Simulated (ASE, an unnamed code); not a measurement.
## ThTi2O6 (C2/m) (72 atoms): support functions against a reference

Aim: test how closely localised support functions follow the reference on ThTi2O6 (C2/m) (72 atoms), and at what cost. A setting counts as converged where the r.m.s. difference of forces stays under 1 % of the r.m.s. force.

Program: the unnamed code. Level of theory: Kohn-Sham DFT, PBE, PAW (set soft_2), plane waves. Results are calculated unless marked as measured.

## Step 1: The starting structure

The cell holds 72 atoms: 8 Th, 16 Ti and 48 O. Cell: a = 9.822 Å, b = 7.648 Å, c = 14.072 Å, α = 90.0°, β = 118.8°, γ = 90.0°. It derives from ThTi2O6 (C2/m), repeated 1×2×2. ThTi2O6, space group C2/m, structure from the Crystallography Open Database, 1 x 2 x 2 conventional cells; every coordinate displaced by a Gaussian of 0.01 Å.

Before any run, some limits are plain. Only the Γ point is sampled, in a cell whose shortest periodic width is 8 Å. No spin–orbit coupling is included, so levels derived from the heavy atoms are approximate.

## Step 2: Plane-wave single point

This run is the reference for what follows, at a cutoff of 420 eV.

input.yaml

```yaml
crystal:
  lattice:
    - [9.822, 0.0, 0.0]
    - [0.0, 7.648, 0.0]
    - [-6.78784, 0.0, 12.32665]
  atoms:
    - { symbol: Th, position: [0.00075, 0.0024, 0.00114] }
    - { symbol: Th, position: [0.5009, 0.24897, 0.00014] }
    - { symbol: Ti, position: [0.82186, 0.00023, 0.19713] }
    - { symbol: Ti, position: [0.17916, 0.00089, 0.30269] }
    - { symbol: Ti, position: [0.32155, 0.25007, 0.19674] }
    - { symbol: Ti, position: [0.67977, 0.25067, 0.30341] }
    - { symbol: O, position: [0.79654, 0.24874, 0.20566] }
    - { symbol: O, position: [0.20117, 0.24998, 0.29446] }
    - { symbol: O, position: [0.29731, 0.00129, 0.20648] }
    - { symbol: O, position: [0.70137, 0.00022, 0.29442] }
    - { symbol: O, position: [0.97457, 0.99845, 0.15734] }
    - { symbol: O, position: [0.02558, 0.99905, 0.34436] }
    - { symbol: O, position: [0.475, 0.25076, 0.15758] }
    - { symbol: O, position: [0.52568, 0.25019, 0.3431] }
    - { symbol: O, position: [0.6604, 0.99944, 0.05901] }
    - { symbol: O, position: [0.33948, 0.00038, 0.44146] }
    - { symbol: O, position: [0.16028, 0.24971, 0.05954] }
    - { symbol: O, position: [0.83893, 0.24905, 0.44157] }
    - { symbol: Th, position: [1.0e-05, 0.00038, 0.50022] }
    - { symbol: Th, position: [0.50252, 0.2508, 0.49983] }
    - { symbol: Ti, position: [0.82152, 0.99935, 0.69676] }
    - { symbol: Ti, position: [0.17841, 0.00052, 0.80134] }
    - { symbol: Ti, position: [0.32132, 0.24865, 0.69658] }
    - { symbol: Ti, position: [0.67596, 0.24923, 0.80204] }
    - { symbol: O, position: [0.79781, 0.24657, 0.70602] }
    - { symbol: O, position: [0.2013, 0.24925, 0.7941] }
    - { symbol: O, position: [0.29735, 9.0e-05, 0.70511] }
    - { symbol: O, position: [0.70036, 0.99912, 0.79374] }
    - { symbol: O, position: [0.976, 0.00254, 0.65729] }
    - { symbol: O, position: [0.02646, 0.00111, 0.84264] }
    - { symbol: O, position: [0.47308, 0.25155, 0.65685] }
    - { symbol: O, position: [0.52615, 0.24841, 0.84386] }
    - { symbol: O, position: [0.6601, 0.99808, 0.55842] }
    - { symbol: O, position: [0.33945, 0.00066, 0.94102] }
    - { symbol: O, position: [0.15943, 0.24963, 0.55855] }
    - { symbol: O, position: [0.84134, 0.24866, 0.94117] }
    - { symbol: Th, position: [0.00201, 0.50109, 0.00025] }
    - { symbol: Th, position: [0.49916, 0.75221, 0.99952] }
    - { symbol: Ti, position: [0.82072, 0.49921, 0.19744] }
    - { symbol: Ti, position: [0.17731, 0.49922, 0.30302] }
    - { symbol: Ti, position: [0.32177, 0.75028, 0.19737] }
    - { symbol: Ti, position: [0.6792, 0.75101, 0.30345] }
    - { symbol: O, position: [0.79747, 0.74944, 0.20571] }
    - { symbol: O, position: [0.20316, 0.74967, 0.29483] }
    - { symbol: O, position: [0.29675, 0.499, 0.20596] }
    - { symbol: O, position: [0.70168, 0.5018, 0.29426] }
    - { symbol: O, position: [0.97168, 0.49878, 0.15657] }
    - { symbol: O, position: [0.02488, 0.50132, 0.34271] }
    - { symbol: O, position: [0.47394, 0.74901, 0.15687] }
    - { symbol: O, position: [0.52691, 0.74858, 0.34394] }
    - { symbol: O, position: [0.65984, 0.49883, 0.05823] }
    - { symbol: O, position: [0.33923, 0.50021, 0.4399] }
    - { symbol: O, position: [0.15971, 0.74855, 0.05776] }
    - { symbol: O, position: [0.83948, 0.75365, 0.4416] }
    - { symbol: Th, position: [0.99958, 0.50147, 0.49906] }
    - { symbol: Th, position: [0.50071, 0.74891, 0.49987] }
    - { symbol: Ti, position: [0.82108, 0.49667, 0.69774] }
    - { symbol: Ti, position: [0.17698, 0.49831, 0.80273] }
    - { symbol: Ti, position: [0.32137, 0.75167, 0.69762] }
    - { symbol: Ti, position: [0.67821, 0.75021, 0.80226] }
    - { symbol: O, position: [0.79866, 0.74904, 0.7054] }
    - { symbol: O, position: [0.20109, 0.74799, 0.79415] }
    - { symbol: O, position: [0.29844, 0.50045, 0.7064] }
    - { symbol: O, position: [0.69897, 0.49966, 0.79301] }
    - { symbol: O, position: [0.97657, 0.50084, 0.65916] }
    - { symbol: O, position: [0.02765, 0.50158, 0.8438] }
    - { symbol: O, position: [0.47389, 0.75111, 0.65784] }
    - { symbol: O, position: [0.52599, 0.75227, 0.84293] }
    - { symbol: O, position: [0.66089, 0.4982, 0.5586] }
    - { symbol: O, position: [0.33839, 0.5009, 0.94165] }
    - { symbol: O, position: [0.1604, 0.75013, 0.5585] }
    - { symbol: O, position: [0.83875, 0.75167, 0.94062] }
kpoints:
  mp_grid: { grid: [1, 1, 1] }
hamiltonian:
  xc: pbe
scf:
  occupations: { method: fixed }
output:
  forces: true
  stress: true
  populations: true
  dos:
    method: { smearing: { sigma: 0.1 } }
    de: 0.1
    projected: { site_lists: { O: [O], Th: [Th], Ti: [Ti] } }
  eigenvalues: true
  write_density: true
  write_potential: true
  volumetric_format: npy
```

The run is started by

```console
$ dft run input.yaml --threads 4 --pin off --max-ram 15872MiB --backend cpu --events-out ev --progress --plain --runs-dir out
```

Numbers of over 12 decimals in the logs are rounded to 6 here.

Log:

```text
Th: projections on atomic orbitals take those of the free atom [Xe 4f14 5d10] 5f0 6s2 6p6 6d2 7s2, of charge +0.00 (hamiltonian.pseudopotentials.projection_atoms); the dataset's partial waves leave at most 9.8e-5 of an orbital's norm unspanned inside its sphere
Engine: dft, aarch64-unknown-linux-gnu
Pseudopotentials: kind: paw
Pseudopotential: Th, paw, valence charge 12, recommended cutoff 420 eV (normal), Th.paw
Pseudopotential: Ti, paw, valence charge 12, recommended cutoff 420 eV (normal), Ti.paw
Pseudopotential: O, paw, valence charge 6, recommended cutoff 420 eV (normal), O.paw
Functional definition: PBE
  parameter kappa = 0.804
  parameter beta = 0.066725
  exchange = pbe_x(kappa = kappa, mu = beta*pi^2/3)
  correlation = pbe_c(beta = beta)
Crystal: 72 atoms, lattice volume = 925.961 Å³
Basis set: ecut = 420 eV, 18119 PW (Γ), exchange–correlation on 144×108×192 points (8 copies of the dense FFT grid, shifted against one another)
Bands: 360, of which v1, the nominal top of the filled ones, is band 288 counted from 1 (287 counted from 0)
Symmetry: 1 space group operations
Space group: P1 (ITA 1), of the structure as read, at distance tolerance 9.7e-5 Å
k-points: 1
Non-local potential: Th, projectors of the file, l = 0: 3, l = 1: 2, l = 2: 2, l = 3: 3
Non-local potential: Ti, projectors of the file, l = 0: 3, l = 1: 2, l = 2: 3, l = 3: 1
Non-local potential: O, projectors of the file, l = 0: 2, l = 1: 2, l = 2: 1
PAW form: soft (Blöchl's): semilocal exchange-correlation on the pseudo side does not see the compensation charge
PAW one-centre angular grid: Th, 590 points (default); XC on 64 Gauss nodes
PAW one-centre angular grid: Ti, 590 points (default); XC on 64 Gauss nodes
PAW one-centre angular grid: O, 110 points (default); XC on 64 Gauss nodes
Initial density: superposition of atomic densities (neutral atoms: chi_scale 0, normalization atom), corrected by the library's trained network
Initial wavefunctions: pseudopotential atomic-orbital guess
Functional: x = pbe(κ = 0.804, μ = 0.219515), c = pbe(β = 0.066725)
SCF iter   1: F=—  HF=-173218.733580 eV  |F-HF|=—  |Δ(HF+E_count)|=         —  Δρ=3.96e-3  dr2=6.35e-2  ethr=1.77e-3  ⟨swp⟩=3.0  Hψ=1173  notcnv=0  defer=65
preconditioner: auto → Resta (q_TF=auto, 2.521 Å⁻¹)  ε∞=6.2  [insulator: Δε(μ)=3.242 eV  Ē_g=11.099 eV  n_scr=236 (ndim 8)  ℏωp=25.4 eV  f_vac=0.076  ε∞_Penn≈6.2]
SCF iter   2: F=—  HF=-173218.741327 eV  |F-HF|=—  |Δ(HF+E_count)|=   7.75e-3  Δρ=1.91e-3  dr2=1.36e-2  ethr=1.10e-5  ⟨swp⟩=2.0  Hψ=688  notcnv=0  defer=70
SCF iter   3: F=—  HF=-173218.748842 eV  |F-HF|=—  |Δ(HF+E_count)|=   7.52e-3  Δρ=8.58e-4  dr2=4.82e-3  ethr=2.36e-6  ⟨swp⟩=2.0  Hψ=501  notcnv=0  defer=70
SCF iter   4: F=—  HF=-173218.749215 eV  |F-HF|=—  |Δ(HF+E_count)|=   3.73e-4  Δρ=1.97e-4  dr2=2.79e-4  ethr=8.37e-7  ⟨swp⟩=2.0  Hψ=494  notcnv=0  defer=65
SCF iter   5: F=—  HF=-173218.749413 eV  |F-HF|=—  |Δ(HF+E_count)|=   1.98e-4  Δρ=1.13e-4  dr2=1.16e-4  ethr=4.84e-8  ⟨swp⟩=2.0  Hψ=494  notcnv=0  defer=65
SCF iter   6: F=—  HF=-173218.749442 eV  |F-HF|=—  |Δ(HF+E_count)|=   2.83e-5  Δρ=4.23e-5  dr2=1.91e-5  ethr=2.01e-8  ⟨swp⟩=2.0  Hψ=487  notcnv=0  defer=65
SCF iter   7: F=—  HF=-173218.750211 eV  |F-HF|=—  |Δ(HF+E_count)|=   7.70e-4  Δρ=1.67e-5  dr2=2.94e-6  ethr=3.32e-9  ⟨swp⟩=2.0  Hψ=583  notcnv=0  defer=65
SCF iter   8: F=—  HF=-173218.750214 eV  |F-HF|=—  |Δ(HF+E_count)|=   2.71e-6  Δρ=7.70e-6  dr2=6.54e-7  ethr=5.10e-10  ⟨swp⟩=2.0  Hψ=439  notcnv=0  defer=65
SCF iter   9: F=—  HF=-173218.750214 eV  |F-HF|=—  |Δ(HF+E_count)|=   3.68e-7  Δρ=5.92e-6  dr2=3.10e-7  ethr=1.13e-10  ⟨swp⟩=2.0  Hψ=505  notcnv=0  defer=65
SCF iter  10: F=-173218.750214 eV  HF=-173218.750214 eV  |F-HF|=8.06e-9  |Δ(HF+E_count)|=   1.08e-8  Δρ=1.75e-6  dr2=2.56e-8  ethr=1.74e-11  ⟨swp⟩=19.0  Hψ=3241  notcnv=0
SCF 1 converged in 10 iterations: F = -173218.750214 eV  dr2 = 2.56e-8
  greatest PAW one-centre occupation: 0.999 electrons in one spin orbital (limit 2), on the Ti atom at site 57 (counted from 0), in its partial waves of l = 0
SCF converged after 10 iterations
Free energy (F): -173218.750214 eV
Harris-Foulkes:  -173218.750214 eV  (|F-HF|=8.06e-9)
Internal energy: -173218.750214 eV  (E = F + TS)
E sigma→0 (E₀):  -173218.750214 eV
Fermi energy:    8.486162 eV
--- Per-component energies (eV) ---
  E_band       = -3452.469310
  E_kinetic    = 14641.050733
  E_local      = -39929.985807  (includes V_loc(G=0)·N_el)
  E_nonlocal   = 3613.777072
  E_hartree    = 15463.729033
  E_xc         = -8253.200833
  E_vxc        = -7942.327876  (∫ρ·V_xc dr)
  E_paw        = -120702.037208  (= ΣΔE_a)
  E_vpaw       = -4762.559119  (= ΣTr[D̂ρ^β])
  E_aug_tail   = 0.119812  (compensation charges beyond the density's cutoff)
  E_ewald      = -38052.203016
  E_smearing   = -0.000000  (= −TS)
  E_closure    = 0.000000  (closes the sum)
  Σ components = -173218.750214   (vs F -173218.750214, Δ=0.00e0)
--- Forces (eV/Å), atoms counted from 1 ---
  atom   1  Th     0.03156599    -0.33281868    -0.32300320
  atom   2  Th    -0.19498491     0.35627536     0.01674774
  atom   3  Ti     1.33288847    -0.20964069     0.78074636
  atom   4  Ti    -1.66015232    -0.13853526    -0.24665610
  atom   5  Ti     1.52426831     0.14686721     0.80655254
  atom   6  Ti    -1.58295606    -0.08654502    -0.69876141
  atom   7  O     -1.67922999     0.09445835     0.41812821
  atom   8  O      1.72105084    -0.00336480    -0.40488428
  atom   9  O     -1.62762186    -0.28541284     0.27240769
  atom  10  O      1.73314077     0.07079369    -0.44644807
  atom  11  O      1.00774906     0.05377394    -0.99036567
  atom  12  O     -0.75679193     0.03815408     0.74137549
  atom  13  O      0.96314962    -0.02484077    -1.08719012
  atom  14  O     -0.97197264     0.01277699     1.07972148
[...]
atom  71  O     -0.86030751    -0.07163838    -1.15412256
  atom  72  O      0.94872115    -0.11927599     1.24257862
  max |Σ_I F_I| component: 1.92e-5 eV/Å
--- Stress (GPa, compression-positive) ---
        2.263808       0.109293       2.258509
        0.109293       4.828707      -0.033789
        2.258509      -0.033789       6.550131
  P = ⅓ Tr σ = 4.5475 GPa (45.475 kbar)
--- Band table (eV) ---
  k-point 0: bands = ["-47.4997", "-47.4650", "-47.4303", "-47.4287", [... 344 levels ...], "13.7574", "13.7661", "13.8003", "13.8073", "13.8180", "13.8192", "13.8465", "13.8694", "13.8753", "13.9078", "13.9445", "13.9629"]
--- Löwdin populations: 72 sites ---
  site symbol       q [e]
     0     Th     10.7695
     1     Th     10.7723
     2     Ti     10.6855
[...]
71      O      6.5498
  spilling = 0.003077 (of n_electrons = 576.000000)
```

The job ended after 22 s (4 threads of Arm Neoverse V1, shared host; peak memory 1.4 GiB).

Reading the cycles: dr2 is the Hartree energy of the density residual (eV), the measure of convergence; HF is the Harris–Foulkes estimate of the energy, which meets the free energy F at convergence.

The run gave:

```
free energy                                      : -173218.7502 eV
free energy per atom                             : -2405.8160 eV/atom
SCF cycles                                       : 10
pressure                                         : 4.548 GPa
r.m.s. force component                           : 0.8623 eV/Å
longest force                                    : 2.027 eV/Å
Fermi energy                                     : 8.486 eV
gap (highest filled to lowest empty level) : 3.24 eV
spilling of the projection                       : 0.003077
```

Neighbours are counted within 2.64 Å (O-Ti), 3.18 Å (O-Th).

Length of the force by element and coordination:

| element | coordination | atoms | mean length of the force (eV/Å) | spread | least | most |
| --- | --- | --- | --- | --- | --- | --- |
| O | all | 48 | 1.58 | 0.228 | 1.06 | 2.03 |
| O | 3 | 32 | 1.47 | 0.197 | 1.06 | 2.03 |
| O | 4 | 16 | 1.80 | 0.0815 | 1.67 | 1.96 |
| Th | all | 8 | 0.337 | 0.110 | 0.131 | 0.48 |
| Ti | all | 16 | 1.51 | 0.231 | 0.905 | 1.78 |

Löwdin charges by element and coordination (they lack the spilled electrons, 0.025 e an atom on average):

| element | coordination | atoms | mean charge (e) | spread | least | most |
| --- | --- | --- | --- | --- | --- | --- |
| O | all | 48 | -0.606 | 0.0576 | -0.690 | -0.535 |
| O | 3 | 32 | -0.568 | 0.0238 | -0.598 | -0.535 |
| O | 4 | 16 | -0.683 | 0.0036 | -0.690 | -0.676 |
| Th | all | 8 | 1.23 | 0.008 | 1.21 | 1.24 |
| Ti | all | 16 | 1.31 | 0.0025 | 1.31 | 1.32 |

States in the cell by windows of 1 eV, zero at the Fermi level; the larger projections on atomic orbitals stand beside the total:

| from (eV) | to (eV) | total | O p | Ti d | Th p | O s |
| --- | --- | --- | --- | --- | --- | --- |
| -18 | -17 | 23.5 | 0.3 | 0.6 | 6.4 | 13.7 |
| -17 | -16 | 41.1 | 0.2 | 2.5 | 1.5 | 31.6 |
| -16 | -15 | 23.3 | 0.2 | 0.8 | 0.8 | 19.6 |
| -15 | -14 | 16.0 | 1.0 | 0.1 | 13.7 | 1.1 |
| -14 | -13 | 21.4 | 0.9 | 0.4 | 13.4 | 6.3 |
| -13 | -12 | 10.6 | 0.5 | 0.2 | 6.0 | 3.6 |
| -12 | -5 | 0.0 | 0.0 | 0.0 | 0.0 | 0.0 |
| -5 | -4 | 18.6 | 12.8 | 3.4 | 0.0 | 0.1 |
| -4 | -3 | 69.9 | 48.6 | 12.6 | 0.2 | 0.4 |
| -3 | -2 | 54.9 | 41.2 | 8.6 | 0.7 | 0.4 |
| -2 | -1 | 70.9 | 58.4 | 6.0 | 0.9 | 0.4 |
| -1 | 0 | 69.9 | 63.2 | 1.8 | 0.8 | 0.3 |
| 0 | 1 | 3.7 | 3.2 | 0.0 | 0.1 | 0.0 |
| 1 | 3 | 0.0 | 0.0 | 0.0 | 0.0 | 0.0 |
| 3 | 4 | 40.3 | 4.0 | 33.0 | 0.0 | 0.1 |
| 4 | 5 | 58.4 | 9.3 | 40.4 | 0.0 | 0.3 |

With fixed occupations the program's Fermi level is the highest filled level; weight inside the gap is the broadening of levels at its edges.

Between -26 and -18 eV lie 8 more states.

The stored curve holds about 432 of the 576 electrons; the rest, give or take the few that broadening carries across the Fermi level, lie in deeper levels below its range.

The levels nearest the highest filled one (over half full), pooled over k-points and spins:

| level less the highest filled one (eV) | occupation |
| --- | --- |
| -0.297 | 2 |
| -0.289 | 2 |
| -0.0723 | 2 |
| -0.0618 | 2 |
| -0.0381 | 2 |
| 0 | 2 |
| 3.24 | 0 |
| 3.25 | 0 |
| 3.28 | 0 |
| 3.31 | 0 |
| 3.40 | 0 |
| 3.48 | 0 |

Valence density in the ac plane at fractional y = 0.000, with atoms of Th and Ti and O within 0.2 Å of it. It is the smooth field of the valence electrons, not physical close to the nuclei.

Ten even steps from '_' (0.02 × 1e0 e/Å³) to '@' (9.37 × 1e0 e/Å³), each cell a mean:
```
....____________..--==::__________________________......
______________..==##==..____________________________....
..::::________......____________________________________
****--....--==..________________________....__________::
--::..--%%@@**..____________________::****::__________::
______--++==..____..________________--==::______..______
..____________::++++::____________________..==##**::____
++::________..==++::______________________==%%%%==..::++
--________________________________________..::..__..==**
____________________________________::--::__________....
......__________________________..--##++..____________..
__....__________________________..::::..____________....
....____________..--==::__________________________......
______________..==**==..____________________________....
..::::________..::..____________________________________
****--....====..______________________......__________::
--::..--%%@@**..____________________::++**--__________::
______--++==..__....________________--==::____....______
..____________--**++..____________________..==%%**::____
++::________..==++::______________________==%%%%==..::++
--________________________________________..::..__..==**
____________________________________::--::__________....
......__________________________..--##++..____________..
__....__________________________..::::..____________....
```
Columns run along a (9.8 Å), rows up along c (14.1 Å). Atoms in or near the plane, at fractional coordinates: Th at (0.00, 0.00), Ti at (0.82, 0.20), Ti at (0.18, 0.30), O at (0.30, 0.21), O at (0.70, 0.29), O at (0.97, 0.16), O at (0.03, 0.34), O at (0.66, 0.06), O at (0.34, 0.44), Th at (0.00, 0.50), Ti at (0.82, 0.70), Ti at (0.18, 0.80), O at (0.30, 0.71), O at (0.70, 0.79) and more.

(Part 1 of 2 ends here.)

[Logs are printed without paths, hosts, clocks, repeated set-up lines and the standing remarks that a program may print on its own settings, such as how far it seeks lower states.]

[Hosts, paths, dates, database ids (printed as entryN), source tags and the programs' standing remarks are cut or masked in the printed files.]
